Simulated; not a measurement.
# CsNiI3: exchange against strain, a fit and a prediction

How does one exchange coupling of CsNiI3 follow strain? One row of the series is withheld as a test of the fit.

Program: an electronic-structure code. Level of theory: PBEsol with U = 6 eV on Ni d; plane-wave spin-polarised DFT, collinear, default PAW files, exchange couplings from one run's states. Results are calculated unless marked as measured.

In doubt: warnings of the run leave room for a lower electronic state (in some of the runs), so energies may not be the lowest and differences between runs may mislead.

## 1. The structure

The structure is hexagonal, space group P6_3/mmc (No. 194). Conventional cell: a = 7.947 Å, b = 7.947 Å, c = 6.657 Å, α = 90.00°, β = 90.00°, γ = 120.00°. Cs has 12 I at 3.97 to 4.10 Å nearest. Nearest to Ni lie 6 I at 2.75 Å. Nearest to I lie 2 Ni at 2.75 Å and 4 Cs at 3.97 to 4.10 Å. Farther neighbours and most contacts between anions are not listed.

## 2. The reference run

File input.yaml:

```yaml
crystal:
  lattice:
    - [7.9469, 0.0, 0.0]
    - [-3.97345, 6.8822172813, 0.0]
    - [0.0, 0.0, 6.6575]
  atoms:
    - { symbol: Cs, position: [0.3333333333, 0.6666666667, 0.75] }
    - { symbol: Cs, position: [0.6666666667, 0.3333333333, 0.25] }
    - { symbol: Ni, position: [0.0, 0.0, 0.0], spin: 1.5 }
    - { symbol: Ni, position: [0.0, 0.0, 0.5], spin: -1.5 }
    - { symbol: I, position: [0.159475, 0.31895, 0.25] }
    - { symbol: I, position: [0.840525, 0.159475, 0.75] }
    - { symbol: I, position: [0.68105, 0.840525, 0.25] }
    - { symbol: I, position: [0.840525, 0.68105, 0.75] }
    - { symbol: I, position: [0.159475, 0.840525, 0.25] }
    - { symbol: I, position: [0.31895, 0.159475, 0.75] }
magnetization:
  spin_polarized: true
kpoints:
  mp_grid: { grid: [4, 4, 4] }
  band_path:
    path:
      - [0.0, 0.0, 0.0]
      - [0.5, 0.0, 0.0]
      - [0.3333333333, 0.3333333333, 0.0]
      - [0.0, 0.0, 0.0]
      - [0.0, 0.0, 0.5]
      - [0.5, 0.0, 0.5]
      - [0.3333333333, 0.3333333333, 0.5]
    npoints: 11
hamiltonian:
  xc: pbesol
  hubbard:
    sites: [{ species: Ni, l: d, u_eff: 6.0, starting_ns: occupation_matrices }]
    projectors: ortho-atomic
scf:
  occupations: { method: fermi_dirac, width: 0.05 }
  lower_state_search: "off"
output:
  write_bands: true
  eigenstates:
    nscf_kmesh: { grid: [4, 4, 4] }
    top_band: c156
    exchange_couplings: { magnetic: [{ species: Ni }] }
checkpoint:
  read: ground.run
```

On the command line:

```sh
dft run input.yaml --threads 8 --pin off --max-ram 15360MiB --backend cpu --events-out ev --progress --plain --runs-dir out
```

Numbers of over 12 decimals in the logs are rounded to 6 here.

The log of the run:

```text
[...]
k-point 0 ↑: bands = [... 74 lower, 5.5382, 5.6338, 5.6338, 5.9063, 7.5917, 7.5917, 8.9303, 9.3594, ... 14 higher]
  k-point 1 ↑: bands = [... 74 lower, 5.5982, 5.6827, 5.6827, 5.7472, 7.5708, 7.5708, 8.6683, 9.6973, ... 14 higher]
  k-point 2 ↑: bands = [... 74 lower, 5.4334, 5.4334, 5.6947, 5.6947, 7.5490, 7.5490, 8.9702, 9.1220, ... 14 higher]
  k-point 12 ↓: bands = [... 74 lower, 5.1381, 5.3116, 5.4409, 5.4584, 7.3112, 7.4380, 9.8339, 9.9953, ... 14 higher]
Occupation matrices written to <dir>
[key lines of the parts left out:]
SCF converged after 25 iterations
Magnetization: 0.0000 μB (78.0000 up, 78.0000 down)
Free energy (F): -67378.789656 eV
Fermi energy:    6.534659 eV
```

It took 2.5 min on 8 threads of Arm Neoverse V2, shared host; peak memory 3.9 GiB; 19 min of CPU time.

The state is antiferromagnetic, the couplings are taken by the formula for constrained moments, and E = −Σ J_ij e_i·e_j over ordered pairs of unit vectors. The series follows the Ni–Ni pairs at 3.33 Å that are the strongest in this run. The other runs scale the cell and the atoms with it by 1 + ε, without relaxing, and converge the same order anew.

## 3. The series

| strain ε (%) | J (meV) | mean-field temperature (K) | largest moment (μB) | cheapest rotation on the mesh | gap |
| --- | --- | --- | --- | --- | --- |
| -4 | -4.759 | 95.6 | 1.37 | negative | open |
| -2 | ? | ? | ? | ? | ? |
| 0 | -2.211 | 44.9 | 1.48 | negative | open |
| +2 | -1.469 | 30.4 | 1.53 | negative | open |
| +4 | -0.9458 | 20.2 | 1.56 | negative | open |

The cheapest rotation is the lowest energy of a small turn of the moments; a negative one marks a state that is not the lowest by its couplings. Wanted: J at strain ε = -2 %.

## 4. The fit

J is a net of several terms, and no law is assured; as a first guess try a power of the distance, |J| ∝ d^(−n), a straight line of ln|J| against ln(1 + ε): ln|J| = a + b ln(1 + ε), with n = −b.

| x = ln(1 + ε) | y = ln\|J\| | x − x̄ | y − ȳ | fit |
| --- | --- | --- | --- | --- |
| -0.04082 | 1.560 | -0.0454 | 0.889 | 1.580 |
| 0 | 0.7934 | -0.00455 | 0.123 | 0.7618 |
| 0.01980 | 0.3846 | 0.0153 | -0.286 | 0.3648 |
| 0.03922 | -0.05572 | 0.0347 | -0.726 | -0.02459 |

With x̄ = 0.004550 and ȳ = 0.6706, least squares gives b = Σ(x − x̄)(y − ȳ)/Σ(x − x̄)² = -20.05 and a = ȳ − b x̄ = 0.7618. At x = -0.02020 the line gives y = 1.167, so J = -3.21 meV.

## 5. Summary of results

| Quantity | Value |
| --- | --- |
| J predicted by the fit | -3.21 meV |
| J of the withheld run | -3.27 meV |
| mean-field temperature of the withheld run | 65.8 K |
| largest moment of the withheld run | 1.43 μB |
| its cheapest rotation and gap | negative, open |

In words: The fit predicts -3.21 meV, and the withheld run gave -3.27 meV: a miss of 1.8 %. The line holds the rows used within 4 % of J. In 5 of the 5 runs the program gave no Tyablikov temperature (state not lowest). In every row the state is not the lowest by its own couplings, so another order may lie lower. Where the cheapest rotation is negative the state is not the lowest by its own couplings, or nearly so, and the mean-field temperature can be that of another order; the fit is made on J alone.

To bear in mind: Computed site moments are counted inside spheres whose size follows the cell. Atoms were strained with the cell and not relaxed. Temperatures are mean-field values for classical spins, which lie above the model's own transition. Against total energies, these couplings put the other orders at 11 meV («ferro ++», self-consistent 12) a magnetic atom above «antiferro +−» (free energies at a smearing of 0.05 eV; pairs out to 10.0 Å, the last 1 Å of which moves the sums by up to 2.2e-4 meV; q in fractions of the reciprocal vectors of the smallest cell). The cell is a database entry; whether it is the phase that this substance takes at low temperature was not checked, so the results belong to this structure alone. The program's own search for lower states was off in the run that this rests on.

[Logs and program files are shortened in this print: banners, set-up blocks, solver, clock and traceback lines can be left out without a mark of their own.]

[Logs are printed without paths, hosts, clocks, repeated set-up lines and the standing remarks that a program may print on its own settings, such as how far it seeks lower states.]

[Hosts, paths, dates, database ids (printed as entryN), source tags and the programs' standing remarks are cut or masked in the printed files.]

[Where a cell is said to come from a database of computed structures, the database is the Materials Project.]
